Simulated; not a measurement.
# HfPI (model structure): optical spectrum from first principles, part 2 of 3

Wanted: where HfPI (model structure) starts to absorb, how strongly, and its refractive index. The structure is a model built here, which may or may not match a known phase. It was built so: All N replaced by P in the R-3m structure of HfIN.

DFT, PBE, plane-wave PAW, default files, scalar-relativistic, independent-particle optical response without local fields.

So far: Starting point; Relaxation. The relaxed cell has a = 4.200, c = 35.836 Å (conventional setting).

### Step 3. Ground state and bands

The self-consistent density comes first; it also tells whether there is a gap, which decides the occupations and the need for a Drude term.

This step: DFT, PBE, plane-wave PAW, default files, scalar-relativistic, ground state.

input.yaml reads:

```yaml
crystal:
  lattice:
    - [2.1001454836, 1.212519562, 11.9451857932]
    - [-2.1001454836, 1.212519562, 11.9451857932]
    - [0.0, -2.4250391189, 11.9451857937]
  atoms:
    - { symbol: Hf, position: [0.2149671113, 0.2149671113, 0.2149671113] }
    - { symbol: Hf, position: [0.7850328887, 0.7850328887, 0.7850328887] }
    - { symbol: I, position: [0.6049701215, 0.6049701215, 0.6049701215] }
    - { symbol: I, position: [0.3950298785, 0.3950298785, 0.3950298785] }
    - { symbol: P, position: [0.8591354456, 0.8591354456, 0.8591354456] }
    - { symbol: P, position: [0.1408645544, 0.1408645544, 0.1408645544] }
kpoints:
  mp_grid: { grid: [6, 6, 6] }
  band_path:
    path:
      - [[0.0, 0.0, 0.0], [0.5, 0.0, 0.0], [0.5, 0.17353578, -0.17353578]]
      - [[0.82646422, 0.5, 0.17353578], [0.5, 0.5, 0.5], [0.0, 0.0, 0.0], [0.33676789, 0.0, -0.33676789]]
      - [[0.66323211, 0.33676789, 0.0], [0.5, 0.5, 0.0], [0.66323211, 0.66323211, 0.17353578], [0.5, 0.5, 0.5]]
      - [[0.5, 0.0, 0.0], [0.82646422, 0.33676789, 0.33676789]]
    npoints: 7
scf:
  occupations: { method: fermi_dirac, width: 0.05 }
  n_extra_bands: 10
hamiltonian:
  xc: pbe
  pseudopotentials: { kind: paw }
output:
  forces: true
  stress: true
  populations: true
  write_bands: true
  write_density: true
  write_potential: true
  elf: true
  volumetric_format: npy
```

Launch:

```console
dft run input.yaml --threads 2 --pin off --max-ram 5120MiB --backend cpu --events-out ev --progress --plain --runs-dir out
```

Numbers of over 12 decimals in the logs are rounded to 6 here.

Output:

```text
[...]
Crystal: 6 atoms, lattice volume = 182.508 Å³
Basis set: ecut = 420 eV, 3543 PW (Γ), FFT grids on a1−a2, a2, −a2+a3, exchange–correlation on 60×180×60 points (8 copies of the dense FFT grid, shifted against one another)
Bands: 58, of which v1, the nominal top of the filled ones, is band 48 counted from 1 (47 counted from 0)
Symmetry: 12 space group operations
[...]
k-points: 32 of 216
[...]
SCF iter   1: F=—  HF=-47984.690096 eV  |F-HF|=—  |Δ(HF+E_count)|=         —  Δρ=3.41e-3  dr2=4.29e-2  ethr=1.77e-3  ⟨swp⟩=7.3  Hψ=7204  notcnv=0  defer=13
[...]
SCF iter   8: F=-47984.685031 eV  HF=-47984.685031 eV  |F-HF|=1.21e-7  |Δ(HF+E_count)|=   1.14e-6  Δρ=3.72e-6  dr2=4.77e-8  ethr=1.04e-10  ⟨swp⟩=17.4  Hψ=14976  notcnv=0
SCF 1 converged in 8 iterations: F = -47984.685031 eV  dr2 = 4.77e-8
[...]
NSCF: frozen V_eff on 67 k-points
SCF converged after 8 iterations
Free energy (F): -47984.685031 eV
[...]
Internal energy: -47984.685024 eV  (E = F + TS)
E sigma→0 (E₀):  -47984.685027 eV
Entropy (-TS):   -0.000007 eV (-0.001 meV/atom)
Fermi energy:    8.983181 eV
[...]
--- Forces (eV/Å), atoms counted from 1 ---
  atom   1  Hf     0.00000000     0.00000000     0.00714881
  atom   2  Hf     0.00000000    -0.00000000    -0.00714881
  atom   3  I      0.00000000    -0.00000000    -0.00513008
  atom   4  I      0.00000000     0.00000000     0.00513008
  atom   5  P      0.00000000     0.00000000     0.00370110
  atom   6  P      0.00000000    -0.00000000    -0.00370110
  max |Σ_I F_I| component: 2.17e-18 eV/Å
--- Stress (GPa, compression-positive) ---
        0.021858       0.000000      -0.000000
        0.000000       0.021858      -0.000000
        0.000000      -0.000000       0.005326
  P = ⅓ Tr σ = 0.0163 GPa (0.163 kbar)
--- Band table (eV; the first three rows and the last of 32) ---
  k-point 0: bands = [... 44 lower, 7.2016, 7.5011, 7.5011, 8.5371, 9.6709, 9.6709, 10.4333, 10.4333, ... 6 higher]
  k-point 1: bands = [... 44 lower, 6.8043, 7.2584, 7.5130, 8.4080, 9.8373, 9.9693, 10.3380, 10.6367, ... 6 higher]
  k-point 2: bands = [... 44 lower, 6.4466, 7.4401, 7.7840, 8.1300, 9.8967, 10.4467, 10.4780, 10.9826, ... 6 higher]
  k-point 31: bands = [... 44 lower, 7.2203, 7.4853, 7.4853, 8.3351, 9.6714, 9.6714, 10.4342, 10.4342, ... 6 higher]
--- Löwdin populations: 6 sites ---
  site symbol       q [e]
     0     Hf     25.4018
     1     Hf     25.4018
     2      I     17.1297
     3      I     17.1297
     4      P      5.3407
     5      P      5.3407
  spilling = 0.002662 (of n_electrons = 96.000000)
```

Run time: 5.7 s. Hardware: 2 threads of AMD EPYC 9R45, shared host; peak memory 0.84 GiB.

Numbers from this step:

| Item | Value |
| --- | --- |
| free energy | -47984.6850 eV |
| Fermi energy | 8.983 eV |
| gap by band count | 0.9583 eV |
| electrons | 96 |
| symmetry operations | 12 |
| pressure | 0.01635 GPa |
| volume | 182.5 Å³ |
| gap on the path | 0.9375 eV |
| least direct gap on the path | 1.134 eV |

There is a gap, 0.94 eV on the path, so no carriers' term is needed. The cell is left with a pressure of 0.0 GPa and forces up to 0.01 eV/Å after its relaxation.

Electronic bands along the path, in eV, zero at the Fermi level; v1 is the highest filled band, c1 the lowest empty one:

```tsv
point	v4	v3	v2	v1	c1	c2	c3	c4
Γ	-1.78	-1.48	-1.48	-0.45	0.69	0.69	1.45	1.45
0.43 of the way	-2.34	-1.64	-1.44	-0.70	0.90	1.13	1.41	1.75
L	-2.80	-1.71	-0.85	-0.74	0.52	1.48	1.70	2.09
0.43 of the way	-2.69	-1.70	-0.89	-0.82	0.70	1.34	1.71	1.98
B1	-2.86	-1.34	-1.27	-0.98	0.79	1.22	1.73	1.83
jump to B	-2.86	-1.34	-1.27	-0.98	0.79	1.22	1.73	1.83
0.57 of the way	-2.29	-1.59	-1.44	-0.73	1.15	1.16	1.49	1.65
Z	-1.76	-1.50	-1.50	-0.65	0.69	0.69	1.45	1.45
0.57 of the way	-1.77	-1.49	-1.49	-0.52	0.69	0.69	1.45	1.45
Γ	-1.78	-1.48	-1.48	-0.45	0.69	0.69	1.45	1.45
0.57 of the way	-2.47	-1.50	-1.39	-0.81	1.13	1.35	1.57	1.86
X	-2.87	-1.32	-1.29	-0.98	0.78	1.23	1.73	1.83
jump to Q	-2.87	-1.32	-1.29	-0.98	0.78	1.23	1.73	1.83
0.57 of the way	-2.66	-1.65	-0.89	-0.79	0.70	1.36	1.70	2.05
F	-2.83	-1.67	-0.85	-0.69	0.51	1.49	1.70	2.24
0.43 of the way	-2.83	-1.67	-0.85	-0.69	0.51	1.49	1.70	2.23
P1	-2.82	-1.68	-0.85	-0.70	0.52	1.49	1.70	2.20
0.43 of the way	-2.48	-1.57	-1.34	-0.79	1.02	1.31	1.45	1.90
Z	-1.76	-1.50	-1.50	-0.65	0.69	0.69	1.45	1.45
jump to L	-2.80	-1.71	-0.85	-0.74	0.52	1.48	1.70	2.09
0.43 of the way	-2.80	-1.71	-0.85	-0.73	0.52	1.49	1.70	2.11
P	-2.82	-1.68	-0.85	-0.70	0.52	1.49	1.70	2.20
```

ELF in the ac plane of the conventional cell at fractional y = 0.000, with atoms of Hf and I and P within 0.2 Å of it. It is the smooth field of the valence electrons, not physical close to the nuclei.

Values, 24 rows by 14 columns, each cell a mean:
```
0.01 0.01 0.04 0.13 0.25 0.35 0.40 0.41 0.38 0.31 0.20 0.09 0.02 0.01
0.02 0.04 0.12 0.34 0.57 0.70 0.75 0.75 0.73 0.65 0.47 0.23 0.08 0.03
0.41 0.46 0.47 0.41 0.29 0.21 0.20 0.20 0.19 0.24 0.35 0.45 0.47 0.43
0.35 0.50 0.72 0.70 0.50 0.25 0.13 0.12 0.16 0.36 0.61 0.74 0.64 0.40
0.64 0.56 0.38 0.24 0.31 0.51 0.61 0.63 0.58 0.42 0.24 0.28 0.47 0.62
0.62 0.57 0.41 0.22 0.21 0.31 0.36 0.37 0.35 0.26 0.19 0.30 0.50 0.60
0.05 0.08 0.19 0.41 0.61 0.70 0.71 0.70 0.70 0.66 0.52 0.30 0.13 0.06
0.02 0.02 0.04 0.09 0.19 0.29 0.35 0.36 0.32 0.24 0.15 0.07 0.03 0.03
0.63 0.63 0.60 0.53 0.39 0.18 0.04 0.02 0.09 0.28 0.46 0.56 0.61 0.63
0.36 0.40 0.58 0.68 0.69 0.47 0.16 0.08 0.28 0.60 0.71 0.64 0.50 0.36
0.36 0.36 0.34 0.31 0.26 0.21 0.19 0.19 0.20 0.23 0.28 0.33 0.35 0.36
0.03 0.05 0.12 0.22 0.33 0.42 0.47 0.48 0.45 0.38 0.28 0.16 0.08 0.04
0.04 0.06 0.12 0.23 0.35 0.44 0.49 0.50 0.47 0.41 0.30 0.18 0.09 0.05
0.41 0.41 0.40 0.36 0.29 0.20 0.16 0.15 0.17 0.24 0.33 0.39 0.41 0.41
0.36 0.41 0.58 0.69 0.70 0.48 0.15 0.08 0.29 0.61 0.71 0.65 0.51 0.36
0.58 0.57 0.52 0.44 0.31 0.14 0.03 0.01 0.07 0.22 0.38 0.49 0.55 0.58
0.01 0.02 0.05 0.13 0.25 0.36 0.43 0.44 0.40 0.31 0.19 0.08 0.03 0.01
0.07 0.09 0.19 0.40 0.59 0.67 0.68 0.69 0.69 0.65 0.52 0.29 0.13 0.07
0.70 0.65 0.47 0.23 0.19 0.30 0.38 0.38 0.35 0.25 0.18 0.33 0.57 0.68
0.65 0.56 0.39 0.25 0.30 0.47 0.57 0.59 0.54 0.40 0.26 0.29 0.47 0.62
0.30 0.48 0.74 0.74 0.53 0.25 0.11 0.10 0.16 0.38 0.65 0.77 0.64 0.36
0.37 0.39 0.39 0.35 0.28 0.25 0.26 0.27 0.25 0.25 0.30 0.37 0.39 0.38
0.02 0.04 0.14 0.35 0.58 0.71 0.75 0.76 0.74 0.67 0.49 0.23 0.07 0.02
0.00 0.01 0.03 0.10 0.19 0.27 0.32 0.33 0.30 0.24 0.15 0.06 0.02 0.01
```

Valence density in the ac plane of the conventional cell at fractional y = 0.000, with atoms of Hf and I and P within 0.2 Å of it. It is the smooth field of the valence electrons, not physical close to the nuclei.

Values in e/Å³, 24 rows by 14 columns, each cell a mean:
```
 0  0  0  0  0  0  0  0  0  0  0  0  0  0
 0  0  0  0  0  0  0  0  0  0  0  0  0  0
 0  0  0  0  0  0  0  0  0  0  0  0  0  0
 0  1  1  0  0  0  0  0  0  0  0  1  1  0
 7  4  1  0  0  0  0  0  0  0  0  1  2  5
13  8  2  0  0  0  0  0  0  0  0  1  4 11
 0  0  0  0  0  0  0  0  0  0  0  0  0  0
 0  0  0  0  0  0  0  0  0  0  0  0  0  0
 0  0  0  0  0  0  0  0  0  0  0  0  0  0
10  6  2  1  0  0  0  0  0  0  0  1  3  9
 0  0  0  0  0  0  0  0  0  0  0  0  0  0
 0  0  0  0  0  0  0  0  0  0  0  0  0  0
 0  0  0  0  0  0  0  0  0  0  0  0  0  0
 0  0  0  0  0  0  0  0  0  0  0  0  0  0
11  6  2  1  0  0  0  0  0  0  0  1  3  9
 0  0  0  0  0  0  0  0  0  0  0  0  0  0
 0  0  0  0  0  0  0  0  0  0  0  0  0  0
 0  0  0  0  0  0  0  0  0  0  0  0  0  0
16  9  3  1  0  0  0  0  0  0  0  1  5 13
 4  2  1  0  0  0  0  0  0  0  0  0  1  3
 0  1  1  0  0  0  0  0  0  0  0  1  1  0
 0  0  0  0  0  0  0  0  0  0  0  0  0  0
 0  0  0  0  0  0  0  0  0  0  0  0  0  0
 0  0  0  0  0  0  0  0  0  0  0  0  0  0
```

### Step 4. Spectrum

With the density converged, the vertical transitions are summed over the zone.

This step: DFT, PBE, plane-wave PAW, default files, scalar-relativistic, independent-particle optical response without local fields.

input.yaml, the sections that differ from step 3:

```yaml
kpoints:
  mp_grid: { grid: [6, 6, 6] }
scf:
  occupations: { method: fixed }
output:
  optics:
    e_range: [0, 30]
    de: 0.05
    sigma: 0.15
    nscf_kmesh: { grid: [8, 8, 8] }
    bands: auto
# crystal, hamiltonian: as in step 3
```

Output:

```text
[...]
Crystal: 6 atoms, lattice volume = 182.508 Å³
Basis set: ecut = 420 eV, 3543 PW (Γ), FFT grids on a1−a3, a2−a3, a3
Bands: 58, of which v1, the nominal top of the filled ones, is band 48 counted from 1 (47 counted from 0)
Symmetry: 12 space group operations
[...]
k-points: 32 of 216
[...]
SCF iter   1: F=—  HF=-47984.690033 eV  |F-HF|=—  |Δ(HF+E_count)|=         —  Δρ=3.41e-3  dr2=4.16e-2  ethr=1.77e-3  ⟨swp⟩=5.6  Hψ=5810  notcnv=0  defer=242
[...]
SCF iter  12: F=-47984.685043 eV  HF=-47984.685043 eV  |F-HF|=1.46e-11  |Δ(HF+E_count)|=  7.28e-11  Δρ=5.34e-8  dr2=7.74e-12  ethr=1.00e-12  ⟨swp⟩=12.2  Hψ=8453  notcnv=0
SCF 1 converged in 12 iterations: F = -47984.685043 eV  dr2 = 7.74e-12
[...]
output.optics: what the bands over the 214 summed would add to eps1, eps2 and the energy-loss function is held between a lower and an upper bound (5 Lanczos steps). eps1, eps2 and their loss function (loss_summed_bands) are given on every row as the summed bands alone make them. Along an axis, on a row where the two bounds hold the loss function to about 1 % of the greater of itself and 0.5 % of |1/eps|, its cell (loss_completed) is given, with the completed eps1 and eps2 that it is formed of (a cell that is left empty reads nan in the table and null in the record). The two bounds hold it so along every axis on all 601 rows up to 30.000 eV. [rest of the remark cut]
SCF converged after 12 iterations
Free energy (F): -47984.685043 eV
[...]
Internal energy: -47984.685043 eV  (E = F + TS)
E sigma→0 (E₀):  -47984.685043 eV
Fermi energy:    8.537122 eV
[...]
--- Band table (eV; the first three rows and the last of 32) ---
  k-point 0: bands = [... 44 lower, 7.2015, 7.5010, 7.5010, 8.5371, 9.6708, 9.6708, 10.4333, 10.4333, ... 6 higher]
  k-point 1: bands = [... 44 lower, 6.8042, 7.2584, 7.5130, 8.4080, 9.8373, 9.9693, 10.3379, 10.6367, ... 6 higher]
  k-point 2: bands = [... 44 lower, 6.4466, 7.4401, 7.7840, 8.1299, 9.8967, 10.4467, 10.4780, 10.9826, ... 6 higher]
  k-point 31: bands = [... 44 lower, 7.2203, 7.4853, 7.4853, 8.3351, 9.6714, 9.6714, 10.4342, 10.4342, ... 6 higher]
```

Elapsed: 3.7 min, on 2 threads; peak memory 3.4 GiB; 5.9 min of CPU time.

Numbers from this step:

| Property | Result |
| --- | --- |
| electronic dielectric constant ε∞, mean over x, y and z (by symmetry where fewer were run) | 10.94 |
| absorption onset, first axis (α over 10⁴ cm⁻¹, or the direct gap if that lies higher) | 1.134 eV |
| main peak of Im epsilon, first axis | 2.377 eV |
| centre of weight of the strongest loss peak in the window | 17.30 eV |
| photocurrent from vertical transitions in a film 500 nm thick on a perfect mirror (two passes), AM1.5G, no front reflection, all carriers collected | 43.19 mA/cm² |
| least direct gap on the mesh | 1.134 eV |
| bands summed | 214 |
| spectra valid up to | 44.40 eV |
| program's estimate of the k-sum error in Im epsilon | 0.13 % |
| electrons in the f-sum | 71.40 |

The Im ε has structure finer than the step of the table below, so its rows give means over 1 eV, whole bins alone (the curve runs from 0 to 30 eV). Peaks (eV: height): E ∥ x or y 2.4: 24.0, 6.2: 9.14; E ∥ z 2.6: 10.0, 3.5: 7.46, 4.3: 16.2, 6.4: 11.6, 9.5: 3.57.

Table of Im ε by photon energy; means over each step:

```tsv
photon energy (eV)	E ∥ x or y	E ∥ z
1	2.05	0.132
2	11.3	3.48
3	8.57	6.82
4	7.78	9.19
5	7.14	9.91
6	7.51	7.74
7	5.20	7.58
8	3.83	2.31
9	3.36	3.10
10	3.04	2.75
11	2.10	2.25
12	1.47	1.64
13	1.00	0.930
14	0.825	0.781
15	0.568	0.595
16	0.466	0.530
17	0.333	0.342
18	0.271	0.244
19	0.231	0.194
20	0.183	0.159
21	0.158	0.133
22	0.136	0.112
23	0.115	0.0871
24	0.113	0.0901
25	0.109	0.0909
26	0.0961	0.100
27	0.0890	0.0976
28	0.0710	0.0825
29	0.0613	0.0613
```

The Re ε by photon energy:

```tsv
photon energy (eV)	E ∥ x or y	E ∥ z
0	12.0	8.92
1	15.5	9.74
2	20.4	11.9
3	2.38	7.05
4	3.54	11.0
5	1.16	2.03
6	2.44	3.95
7	-0.588	-4.29
8	-1.62	-2.37
9	0.182	-0.245
10	-1.40	-0.831
11	-0.926	-1.16
12	-1.11	-1.30
13	-0.700	-0.904
14	-0.463	-0.341
15	-0.372	-0.301
16	-0.127	-0.182
17	-0.0107	-0.0646
18	0.185	0.144
19	0.288	0.263
20	0.384	0.379
21	0.466	0.467
22	0.540	0.538
23	0.609	0.628
24	0.675	0.693
25	0.717	0.741
26	0.761	0.796
27	0.811	0.833
28	0.864	0.867
29	0.929	0.930
30	1.01	1.03
```

Values under 1 per cm are given as 1. Table of absorption coefficient by photon energy:

```tsv
photon energy (eV)	E ∥ x or y (1/cm)	E ∥ z (1/cm)
0.00	1	1
1.00	6189	80.9
2.00	1.4e5	67400
3.00	4.3e5	2.9e5
4.00	6.1e5	4.3e5
5.00	9.0e5	1.0e6
6.00	1.1e6	7.6e5
7.00	1.2e6	1.8e6
8.00	1.4e6	1.3e6
9.00	1.1e6	1.2e6
10.00	1.5e6	1.4e6
11.00	1.4e6	1.5e6
12.00	1.5e6	1.6e6
13.00	1.3e6	1.4e6
14.00	1.2e6	1.1e6
15.00	1.1e6	1.0e6
16.00	9.1e5	1.0e6
17.00	7.0e5	7.8e5
18.00	4.8e5	4.8e5
19.00	3.9e5	3.4e5
20.00	2.8e5	2.6e5
21.00	2.4e5	2.0e5
22.00	2.0e5	1.7e5
23.00	1.7e5	1.3e5
24.00	1.8e5	1.3e5
25.00	1.6e5	1.3e5
26.00	1.5e5	1.5e5
27.00	1.4e5	1.4e5
28.00	1.1e5	1.3e5
29.00	93677	93859
30.00	80379	78542
```

The refractive index n and extinction k by photon energy:

```tsv
photon energy (eV)	n, E ∥ x or y	k, E ∥ x or y	n, E ∥ z	k, E ∥ z
0	3.46	0	2.99	0
2	4.57	0.692	3.47	0.332
4	2.41	1.50	3.49	1.07
6	2.36	1.77	2.35	1.26
8	1.13	1.71	0.555	1.64
10	0.944	1.51	0.976	1.34
12	0.597	1.21	0.670	1.32
14	0.478	0.832	0.492	0.763
16	0.432	0.560	0.463	0.630
18	0.505	0.264	0.463	0.265
20	0.635	0.140	0.629	0.130
22	0.740	0.0903	0.738	0.0777
24	0.825	0.0723	0.834	0.0523
26	0.874	0.0552	0.894	0.0583
28	0.930	0.0372	0.932	0.0449
30	1.01	0.0264	1.01	0.0258
```

The reflectivity at normal incidence has structure finer than the step of the table below, so its rows give means over 1 eV, whole bins alone (the curve runs from 0 to 30 eV). Peaks (eV: height): E ∥ x or y 2.5: 53.5, 6.3: 42.4, 8.2: 39.9, 10.3: 41.1, 12.4: 42.0; E ∥ z 2.6: 37.2, 4.4: 45.9, 7.8: 58.3, 13.0: 46.3, 14.8: 35.7.

Table of reflectivity at normal incidence by photon energy; means over each step:

```tsv
photon energy (eV)	E ∥ x or y (%)	E ∥ z (%)
1	34.5	26.9
2	42.8	32.1
3	35.3	31.0
4	31.9	35.8
5	31.9	39.2
6	35.6	33.8
7	35.7	51.5
8	37.7	47.4
9	26.6	26.1
10	38.7	33.7
11	35.8	34.9
12	40.8	40.2
13	37.8	42.2
14	34.0	32.9
15	35.6	32.1
16	26.6	26.8
17	23.6	27.0
18	13.9	16.8
19	9.18	9.93
20	5.89	5.90
21	3.77	3.71
22	2.54	2.49
23	1.65	1.44
24	1.07	0.909
25	0.776	0.608
26	0.531	0.396
27	0.333	0.288
28	0.174	0.175
29	0.0625	0.0600
```

From ε follow the optical constants at some laser and lamp lines:

```tsv
wavelength (nm)	n xy	k xy	R (%) xy	1/α xy	n z	k z	R (%) z	1/α z
1550	3.68	0.000	32.8	293 µm	3.07	0.000	25.8	over 1 mm
1064	4.13	0.437	37.7	193 nm	3.19	0.010	27.4	8.5 µm
800	3.72	0.618	34.4	103 nm	3.41	0.202	30.1	315 nm
450	2.00	2.328	44.5	15 nm	2.91	1.433	32.9	25 nm
405	2.21	1.347	27.1	24 nm	2.84	0.904	27.0	36 nm
248	2.09	1.785	34.3	11 nm	2.47	2.022	38.8	9.8 nm
193	1.66	2.095	42.1	7.3 nm	2.46	2.345	43.7	6.5 nm
```

Rows near the edge hang on the gap, which this functional as a rule makes too small, and phonon-assisted absorption is left out.

In reflection the computed colour is faintly green: x = 0.305, y = 0.345, luminous reflectivity 44 %.

The f-sum over the summed bands holds 71.4 of the cell's 96 electrons outside the frozen cores, 68 of which lie in bands more than 12 eV below the Fermi level, whose transitions come at higher energies. Up to 30 eV the strength has a mean oscillator energy of 4.9 eV, well above the main peak, so higher transitions carry much of it.

(Part 2 of 3 ends here.)

[Logs are printed without paths, hosts, clocks, repeated set-up lines and the standing remarks that a program may print on its own settings, such as how far it seeks lower states.]

[Hosts, paths, dates, database ids (printed as entryN), source tags and the programs' standing remarks are cut or masked in the printed files.]
